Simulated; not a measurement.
# SiO2 (P3_121): Si_i (8-fold void), q = 0, part 2 of 3

How does the lattice of SiO2 (P3_121) respond to Si_i (8-fold void) at charge 0, and which states lie at the filling edge? The model is a cell of 72 host atoms with 1 Si put in.

Plane-wave PAW DFT, r2SCAN, HSE06 and PBE0 form with 0.4 exact exchange; relaxation and single points of a defect supercell.

So far: The structure; Geometry, r2SCAN.

**3. Relaxation, HSE06**

Level of this step: plane-wave PAW DFT, HSE06; relaxation of all atoms of a supercell; PAW set soft_1.

A change of functional changes the forces, most of all where a carrier localises, so the structure is relaxed again under HSE06.

The sampling is now the zone centre alone.

File q0.hrelax/input.yaml:

```yaml
crystal:
  checkpoint: "../q0.relax.run"
  host: checkpoint
basis:
  ecutwfc: 420
  xc_grid: 2
hamiltonian:
  xc: hse06
  pseudopotentials: { kind: paw, paw: { folder: soft_1 } }
kpoints:
  mp_grid: { grid: [1, 1, 1] }
scf:
  occupations: { method: fixed }
  max_iter: 60
output:
  forces: true
  charged_corrections:
    epsilon: [2.49, 2.49, 2.52]
    static_epsilon: [4.64, 4.64, 4.86]
    defect_position: [1.0, 0.173476, 0.083333]
relax:
  f_tol: 0.03
  max_steps: 40
  escape_saddle: false
checkpoint:
  write: "../q0.hrelax.run"
  compress: false
  write_wavefunctions: true
  write_every: 100000
```

The run is started by

```sh
$ dft run input.yaml --threads 8 --pin off --max-ram 18841MiB --backend cpu --events-out ev --progress --plain --runs-dir out
```

Numbers of over 12 decimals in the logs are rounded to 6 here.

The log of the run:

```text
[...]
crystal.checkpoint: the structure is that of <dir>, a `relax` run, at its step 15: its result, under r2scan at a charge of 0 e; 73 atoms read, 0 with a starting moment; this deck's functional is hse06; no density is read with it (checkpoint.read); [...]
exact exchange: scf.exx.singularity resolves to wigner_seitz, which cuts the screened interaction at the faces of the exchange supercell's Wigner-Seitz cell, so that each pair interacts once, at the shortest of its separations (the periodic images that this [...]
[...]
davidson cushion auto → on  (no smearing: the cushion is to keep the highest requested band from converging to the state above it; pin scf.eigensolver.cushion to override)
Crystal: 73 atoms, lattice volume = 908.797 Å³
Basis set: ecut = 420 eV, 17845 PW (Γ), exchange–correlation on 144×144×150 points (8 copies of the dense FFT grid, shifted against one another)
Bands: 267, of which v1, the nominal top of the filled ones, is band 194 counted from 1 (193 counted from 0)
Symmetry: 1 space group operations
[...]
k-points: 1
[...]
SCF iter   1: F=—  HF=-43245.938742 eV  |F-HF|=—  |Δ(HF+E_count)|=         —  Δρ=1.32e-1  dr2=1.42e2  ethr=1.00e-1  ⟨swp⟩=6.0  Hψ=980  notcnv=0
[...]
SCF iter  12: F=-43207.289177 eV  HF=-43207.289177 eV  |F-HF|=4.78e-9  |Δ(HF+E_count)|=   5.09e-8  Δρ=1.64e-6  dr2=8.88e-9  ethr=3.97e-11  ⟨swp⟩=4.0  Hψ=686  notcnv=0
SCF 1 converged in 12 iterations: F = -43207.289177 eV  dr2 = 8.88e-9
[...]
Exchange kernel: α = 0.2500, screened, ω = 0.2079 Å⁻¹, Wigner–Seitz truncation, v(0) = 892.1128 eV·Å³, q-mesh 1×1×1, nearest image of the exchange supercell L = 9.84 Å, pair-density grid 45×45×54, without the augmentation charges, whose exchange is taken in [...]
Frozen-core exchange: fock
[...]
SCF iter   6: F=-43215.904921 eV  HF=-43215.904935 eV  |F-HF|=1.40e-5  |Δ(HF+E_count)|=   1.22e-4  Δρ=4.86e-5  dr2=3.03e-5  ethr=8.35e-8  ⟨swp⟩=4.0  Hψ=796  notcnv=0
SCF 2 stopped early in 6 iterations: F = -43215.904921 eV  dr2 = 3.03e-5
  Residual-converged pass: ⟨swp⟩=5.0  Hψ=856  notcnv=0  max |occ|·‖R‖ = 4.8e-6 eV (tolerance 6.7e-6 eV)  dr2=3.14e-5  dr2_onsite=7.73e-7  max |Δocc| = 0.0e0
hybrid outer 1: dexx = +1.401e-1 eV, tail = 1.82e-4 eV
SCF iter   1: F=—  HF=-43215.903843 eV  |F-HF|=—  |Δ(HF+E_count)|=         —  Δρ=4.18e-5  dr2=1.12e-5  ethr=2.34e-7  ⟨swp⟩=8.0  Hψ=706  notcnv=0
[...]
SCF iter   4: F=-43215.903844 eV  HF=-43215.903844 eV  |F-HF|=1.85e-9  |Δ(HF+E_count)|=   1.66e-7  Δρ=2.28e-6  dr2=2.03e-8  ethr=1.55e-10  ⟨swp⟩=4.0  Hψ=761  notcnv=0
SCF 3 converged in 4 iterations: F = -43215.903844 eV  dr2 = 2.03e-8
[...]
hybrid outer 2: dexx = +2.893e-6 eV, tail = 7.01e-8 eV, Δε = 9.64e-4 eV (about 2.00e-5 eV left of the loop's levels), ΔF = 3.05e-3 eV/Å (tail 4.11e-4)
relax step   1: F+E_penalty+E_count = -43215.90384431 eV  Δ(F+E_penalty+E_count) = +0.000e0 eV  max|allowed force component| = 1.261e-1 eV/Å  Δτ_max = 0.0000 Å  (22 SCF iters, accepted)
[...]
relax step   2: F+E_penalty+E_count = -43215.91286661 eV  Δ(F+E_penalty+E_count) = -9.022e-3 eV  max|allowed force component| = 8.415e-2 eV/Å  Δτ_max = 0.0058 Å  (9 SCF iters, dr2 threshold 9.94e-7 eV, accepted)
relax step   3: F+E_penalty+E_count = -43215.92273235 eV  Δ(F+E_penalty+E_count) = -9.866e-3 eV  max|allowed force component| = 1.609e-1 eV/Å  Δτ_max = 0.0173 Å  (11 SCF iters, accepted)
relax step   4: F+E_penalty+E_count = -43215.92329172 eV  Δ(F+E_penalty+E_count) = -5.594e-4 eV  max|allowed force component| = 1.469e-1 eV/Å  Δτ_max = 0.0020 Å  (6 SCF iters, dr2 threshold 1.15e-5 eV, accepted)
relax step   5: F+E_penalty+E_count = -43215.92511444 eV  Δ(F+E_penalty+E_count) = -1.823e-3 eV  max|allowed force component| = 1.545e-1 eV/Å  Δτ_max = 0.0090 Å  (8 SCF iters, dr2 threshold 1.80e-5 eV, accepted)
relax step   6: F+E_penalty+E_count = -43215.92548366 eV  Δ(F+E_penalty+E_count) = -3.692e-4 eV  max|allowed force component| = 1.408e-1 eV/Å  Δτ_max = 0.0905 Å  (10 SCF iters, dr2 threshold 1.99e-5 eV, accepted)
relax step   7: F+E_penalty+E_count = -43215.91595111 eV  Δ(F+E_penalty+E_count) = +9.533e-3 eV  max|allowed force component| = 3.840e-1 eV/Å  Δτ_max = 0.0472 Å  (10 SCF iters, dr2 threshold 1.65e-5 eV, rejected (line search))
relax step   8: F+E_penalty+E_count = -43215.93524883 eV  Δ(F+E_penalty+E_count) = -9.765e-3 eV  max|allowed force component| = 3.877e-2 eV/Å  Δτ_max = 0.0236 Å  (11 SCF iters, accepted)
[...]
relax step   9: F+E_penalty+E_count = -43215.93646383 eV  Δ(F+E_penalty+E_count) = -1.215e-3 eV  max|allowed force component| = 1.466e-2 eV/Å  Δτ_max = 0.0139 Å  (11 SCF iters, accepted)
hybrid SCF converged: 2 outer / 11 inner (+0 warm-up), last move |dexx| = 1.45e-6 eV, tail = 2.39e-8 eV
Stability not checked: this state was not tested for a lower state beside it, because the functional holds exact exchange (a hybrid, or Hartree-Fock), whose exchange loop this test does not read (fock_operator; see scf.lower_state_search)
Free energy (F): -43215.936464 eV
[...]
Internal energy: -43215.936464 eV  (E = F + TS)
E sigma→0 (E₀):  -43215.936464 eV
Fermi energy:    5.001854 eV
[...]
--- Forces (eV/Å), atoms counted from 1 ---
  atom   1  Si    -0.01201240    -0.00432903     0.00870929
  atom   2  Si    -0.00304460     0.00148492    -0.01411990
  [... 3 atoms left out ...]
  atom   6  O      0.00473771     0.00615638     0.01276485
  atom   7  O      0.00112063     0.00244656     0.00145181
  [... 3 atoms left out ...]
  atom  11  Si     0.00120760     0.00200357     0.01466492
  [... 1 atom left out ...]
  atom  13  O      0.00118726    -0.00010641    -0.00472198
  [... 25 atoms left out ...]
  atom  39  Si     0.01002935     0.01113456    -0.00827976
  [... 4 atoms left out ...]
  atom  44  O      0.00076214    -0.00017063     0.00254186
  [... 9 atoms left out ...]
  atom  54  O     -0.00593904     0.00029469    -0.00872769
  [... 4 atoms left out ...]
  atom  59  O     -0.00083021    -0.00123337    -0.00351346
  [... 13 atoms left out ...]
  atom  73  Si     0.00158504    -0.00679994     0.00014983
  max |Σ_I F_I| component: 2.30e-4 eV/Å
--- Band table (eV) ---
[...]
guard bands above this table: 25 of the run's 267 bands. The solve was not asked for them (output.publish_guard_bands: true or output.eigenvalues: true publishes all)
--- Relaxed structure (9 steps of the walk, 8 accepted, 0 SCFs on fresh bases) ---
  F+E_penalty+E_count = -43215.93646383 eV   max|allowed force component| = 1.466e-2 eV/Å
  atoms:
    - { symbol: Si, position: [0.252920, 0.264116, 0.003900] }
    - { symbol: Si, position: [-0.012497, 0.231090, 0.345297] }
    [... 3 atoms left out ...]
    - { symbol: O, position: [0.074378, 0.346573, 0.217304] }
    - { symbol: O, position: [0.226743, 0.124383, 0.101648] }
    [... 3 atoms left out ...]
    - { symbol: Si, position: [0.012021, 0.243322, 0.821470] }
    [... 1 atom left out ...]
    - { symbol: O, position: [0.164253, 0.236772, 0.864103] }
    [... 25 atoms left out ...]
    - { symbol: Si, position: [0.746606, 0.010957, 0.162914] }
    [... 4 atoms left out ...]
    - { symbol: O, position: [0.835233, 0.072302, 0.302714] }
    [... 9 atoms left out ...]
    - { symbol: O, position: [0.925143, 0.271926, 0.949440] }
    [... 4 atoms left out ...]
    - { symbol: O, position: [0.772736, 0.897388, 0.065174] }
    [... 13 atoms left out ...]
    - { symbol: Si, position: [-0.000202, 0.200545, 0.083403] }
```

The job ended after 4.6 min (8 threads of Arm Neoverse V2, shared host; peak memory 2.2 GiB; 35 min of CPU time).

Step by step:

| step | energy less that of the first step (eV) | largest force component (eV/Å) |
| --- | --- | --- |
| 1 | 0.0000 | 0.1261 |
| 2 | -0.0090 | 0.0842 |
| 3 | -0.0189 | 0.1609 |
| 4 | -0.0194 | 0.1469 |
| 5 | -0.0213 | 0.1545 |
| 6 | -0.0216 | 0.1408 |
| 7 | -0.0121 | 0.3840 |
| 8 | -0.0314 | 0.0388 |
| 9 | -0.0326 | 0.0147 |

Relaxation step 7 was tried and not accepted.

The atoms that moved most (Å):

| atom | dx | dy | dz | length |
| --- | --- | --- | --- | --- |
| O59 | 0.079 | -0.012 | 0.064 | 0.102 |
| O7 | -0.030 | -0.074 | -0.061 | 0.101 |
| O43 | 0.012 | -0.056 | -0.043 | 0.072 |
| O25 | 0.020 | -0.053 | -0.043 | 0.071 |
| O5 | 0.042 | -0.037 | 0.043 | 0.070 |
| O41 | 0.034 | -0.045 | 0.041 | 0.070 |
| O61 | 0.030 | -0.040 | -0.043 | 0.066 |
| O23 | 0.015 | -0.048 | 0.041 | 0.065 |

The largest force component ends at 0.0147 eV/Å, within the tolerance of 0.03 eV/Å. The energy fell by 0.03 eV.

Neighbours of Si73 at the end:

| atom | distance (Å) |
| --- | --- |
| O6 | 1.911 |
| O54 | 1.912 |
| Si1 | 2.404 |
| Si39 | 2.405 |
| O7 | 2.695 |
| O59 | 2.696 |
| O13 | 2.795 |
| O44 | 2.796 |

**4. Single point**

This run also reports how far each state near the gap is spread.

File q0.hyb/input.yaml:

```yaml
crystal:
  checkpoint: "../q0.hrelax.run"
  host: checkpoint
basis:
  ecutwfc: 420
  xc_grid: 2
hamiltonian:
  xc: hse06
  pseudopotentials: { kind: paw, paw: { folder: soft_1 } }
kpoints:
  mp_grid: { grid: [1, 1, 1] }
scf:
  occupations: { method: fermi_dirac, width: 0.01 }
  max_iter: 60
output:
  forces: true
  charged_corrections:
    epsilon: [2.49, 2.49, 2.52]
    static_epsilon: [4.64, 4.64, 4.86]
    defect_position: [1.0, 0.173476, 0.083333]
  eigenvalues: true
  eigenstates: { localisation: true }
  populations: true
checkpoint:
  read: "../q0.hrelax.run"
  write: "../q0.hyb.run"
  compress: false
  write_wavefunctions: false
  write_every: 100000
```

The log of the run:

```text
[...]
Warning: checkpoint.read: where the exact-exchange loop starts from the saved orbitals it accepts no state on its first cycle, because this run fills its levels by another recipe than the state's run did (scf.occupations, or the total moment that [...]
[...]
Crystal: 73 atoms, lattice volume = 908.797 Å³
Basis set: ecut = 420 eV, 17845 PW (Γ), exchange–correlation on 144×144×150 points (8 copies of the dense FFT grid, shifted against one another)
Bands: 267, of which v1, the nominal top of the filled ones, is band 194 counted from 1 (193 counted from 0)
Symmetry: 1 space group operations
[...]
k-points: 1
[...]
Stability of the state it starts from, as read at its close in the unpolarized treatment: not read, because the functional holds exact exchange (a hybrid, or Hartree-Fock), whose exchange loop this test does not read (fock_operator)
[...]
Frozen-core exchange: fock
[...]
[... 1 atom left out ...]
  atom  13  O      0.00114997     0.00001574    -0.00470582
  [... 25 atoms left out ...]
  atom  39  Si     0.01000168     0.01114817    -0.00826853
  [... 4 atoms left out ...]
  atom  44  O      0.00071832    -0.00010597     0.00250060
  [... 9 atoms left out ...]
  atom  54  O     -0.00607786     0.00033839    -0.00880432
  [... 4 atoms left out ...]
  atom  59  O     -0.00042356    -0.00097665    -0.00337836
  [... 13 atoms left out ...]
  atom  73  Si     0.00154667    -0.00674322     0.00014839
  max |Σ_I F_I| component: 8.99e-5 eV/Å
--- Band table (eV) ---
[...]
--- Löwdin populations: 73 sites ---
  site symbol       q [e]
     0     Si      2.4432
     1     Si      2.2298
  [... 3 atoms left out ...]
     5      O      6.7172
     6      O      6.7991
  [... 3 atoms left out ...]
    10     Si      2.2297
  [... 1 atom left out ...]
    12      O      6.7764
  [... 25 atoms left out ...]
    38     Si      2.4430
  [... 4 atoms left out ...]
    43      O      6.7763
  [... 9 atoms left out ...]
    53      O      6.7173
  [... 4 atoms left out ...]
    58      O      6.7991
  [... 13 atoms left out ...]
    72     Si      3.5288
  spilling = 0.013944 (of n_electrons = 388.000000)
[key lines of the parts left out:]
Free energy (F): -43215.936464 eV
Fermi energy:    6.980388 eV
```

Elapsed: 35 s, on 8 threads; peak memory 2.2 GiB.

States next to the filling edge at the first k-point, on the run's own zero (eigenstates.tsv). The participation number counts the atoms that a state is spread over, of 73; bands count from 0.

| spin | band | energy (eV) | occupation | participation | largest share on | share |
| --- | --- | --- | --- | --- | --- | --- |
| both | 188 | 1.374 | 2.00 | 11.9 | O18 | 0.18 |
| both | 189 | 1.461 | 2.00 | 25.6 | O18 | 0.09 |
| both | 190 | 1.601 | 2.00 | 9.7 | O18 | 0.21 |
| both | 191 | 1.679 | 2.00 | 8.8 | O18 | 0.21 |
| both | 192 | 2.876 | 2.00 | 6.4 | Si73 | 0.33 |
| both | 193 | 5.002 | 2.00 | 5.6 | Si73 | 0.37 |
| both | 194 | 8.959 | 0.00 | 9.3 | Si73 | 0.30 |
| both | 195 | 9.489 | 0.00 | 33.0 | Si73 | 0.13 |
| both | 196 | 9.795 | 0.00 | 7.3 | Si73 | 0.33 |
| both | 197 | 11.243 | 0.00 | 35.0 | Si73 | 0.07 |
| both | 198 | 11.320 | 0.00 | 50.1 | Si73 | 0.04 |

Under HSE06 at the zone centre alone, the highest filled state is spread over 6 of 73 atoms, and the lowest empty one, 3.96 eV above it, is spread over 9 of 73 atoms.

Valence electrons by atom (Löwdin), nearest atoms first, with the excess over far atoms of the same element, which can also hold differences between inequivalent host sites (the log counts sites from 0):

| atom | distance from the centre (Å) | electrons | excess |
| --- | --- | --- | --- |
| Si73 | 0.27 | 3.529 | 1.323 |
| O6 | 2.07 | 6.717 | -0.070 |
| O54 | 2.07 | 6.717 | -0.070 |
| Si1 | 2.35 | 2.443 | 0.237 |
| Si39 | 2.35 | 2.443 | 0.237 |
| O7 | 2.52 | 6.799 | 0.012 |
| O59 | 2.52 | 6.799 | 0.012 |
| O13 | 2.76 | 6.776 | -0.011 |

(Continued in part 3 of 3.)

[Logs are printed without paths, hosts, clocks, repeated set-up lines and the standing remarks that a program may print on its own settings, such as how far it seeks lower states.]

[Hosts, paths, dates, database ids (printed as entryN), source tags and the programs' standing remarks are cut or masked in the printed files.]

[A defect's name tells the site on which it was built; relaxed atoms can leave that site.]

[For some hosts the program warned that the k-mesh of the response run may be too coarse for force constants and the static dielectric constant; such warnings are not shown here.]
